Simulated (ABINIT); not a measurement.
A series of runs on SiO2 (P6_322).

```xyz
12
Lattice="5.0691 0.0000 0.0000 -2.5345 4.3899 0.0000 0.0000 0.0000 8.5585" Properties=species:S:1:pos:R:3 pbc="T T T"
Si    2.5345    1.4633    8.0204
Si    2.5345    1.4633    4.8174
Si    0.0000    2.9266    0.5381
Si    0.0000    2.9266    3.7411
O    -1.0677    1.8493    0.0000
O     1.0677    1.8493    4.2792
O     2.9337    0.0000    4.2792
O     1.4668    2.5406    0.0000
O    -1.4668    2.5406    4.2792
O     2.5345    1.4633    6.4189
O     0.0000    2.9266    2.1396
O     2.1354    0.0000    0.0000
```

The cell and positions are those that the Materials Project relaxed with its own functionals (PBE, PBE+U or r2SCAN), kept fixed.

G0W0 on LDA (3×3×1 mesh, Godby-Needs plasmon pole), bands and screening cutoff raised together. Program: ABINIT 10.8.3.

```csv
run,1000 / bands,G0W0 gap (eV)
"713 bands, screening to 201.4 eV",1.403,8.698
"501 bands, screening to 157 eV",1.996,8.616
"348 bands, screening to 120.8 eV",2.874,8.521
"237 bands, screening to 90.6 eV",4.219,8.428
"117 bands, screening to 50.3 eV",8.547,8.564
```

Fit the values against 1000 / bands by a straight line and predict the withheld run, 167 bands, screening to 68.6 eV (1000 / bands = 5.988). How good is the prediction?

Least squares: the means are x = 3.808 and y = 8.565 eV; Σ(x − x̄)(y − ȳ) = -0.4323 and Σ(x − x̄)² = 32.57, so the slope is -0.01327.

G0W0: 8.616 −0.01327 x eV, with an r.m.s. residual of 0.084 eV. It predicts 8.536 eV; the run gave 8.410 eV, a miss of −0.126 eV, 44 % of the range of the series. The form is too simple for this series: the cheapest rung is not yet where the law holds.

With all rows in place the slope between neighbours lies between -0.1382 and +0.06018, so the series is no line and its intercept is not to be trusted.

Limits: not at the basis limit; coarse k mesh.

Wall times in the study that this comes from, which may hold more runs than are used here (ABINIT, LDA, SiO2, 12 atoms, cutoff 36 Ha), on shared hosts:

| run | k-mesh | bands | screening cutoff | frequencies | hardware | wall time |
| --- | --- | --- | --- | --- | --- | --- |
| SCF | 3×3×2 | – | – | – | 4 MPI ranks of Arm Neoverse V1 | 71 s |
| states at fixed density | 3×3×1 | 783 | – | – | 3 MPI ranks of Arm Neoverse V1 | 21 min |
| screening | 3×3×1 | 117 | 1.9 Ha | plasmon pole | 4 MPI ranks of Arm Neoverse V1 | 49 s |
| G0W0 self-energy | 3×3×1 | 117 | 1.9 Ha | plasmon pole | 4 MPI ranks of Arm Neoverse V1 | 6 s |
| screening | 3×3×1 | 167 | 2.5 Ha | plasmon pole | 4 MPI ranks of Arm Neoverse V1 | 77 s |
| G0W0 self-energy | 3×3×1 | 167 | 2.5 Ha | plasmon pole | 4 MPI ranks of Arm Neoverse V1 | 9.6 s |
| screening | 3×3×1 | 237 | 3.3 Ha | plasmon pole | 4 MPI ranks of Arm Neoverse V1 | 2 min |
| G0W0 self-energy | 3×3×1 | 237 | 3.3 Ha | plasmon pole | 4 MPI ranks of Arm Neoverse V1 | 19 s |
| screening | 3×3×1 | 348 | 4.4 Ha | plasmon pole | 4 MPI ranks of Arm Neoverse V1 | 3.5 min |
| G0W0 self-energy | 3×3×1 | 348 | 4.4 Ha | plasmon pole | 4 MPI ranks of Arm Neoverse V1 | 54 s |
| screening | 3×3×1 | 501 | 5.8 Ha | plasmon pole | 4 MPI ranks of Arm Neoverse V1 | 5.8 min |
| G0W0 self-energy | 3×3×1 | 501 | 5.8 Ha | plasmon pole | 4 MPI ranks of Arm Neoverse V1 | 2.7 min |
| screening | 3×3×1 | 713 | 7.4 Ha | plasmon pole | 4 MPI ranks of Arm Neoverse V1 | 11 min |
| G0W0 self-energy | 3×3×1 | 713 | 7.4 Ha | plasmon pole | 4 MPI ranks of Arm Neoverse V1 | 7.5 min |

Each time is that of one step. Some steps read the files of earlier runs, which need not all be listed here.

[Paths, hosts, dates, memory and timing lines, banners, echoed tables and standing remarks are left out of the program output.]

[Logs are printed without paths, hosts, clocks, repeated set-up lines and the standing remarks that a program may print on its own settings, such as how far it seeks lower states.]

[Runs of the session that timed out or met a known fault of the program may be left out.]

[Hosts, paths, dates, database ids (printed as entryN), source tags and the programs' standing remarks are cut or masked in the printed files.]

[G0W0 gaps are taken among the corrected bands and points alone; a level outside them can change the order at an edge.]

[Where the unnamed code stands beside ABINIT at settings called matched, ABINIT's density can come from a denser mesh and the files from another edition; pairs whose starting gaps differed by over 0.03 eV were left out, so agreement reads better than it is.]
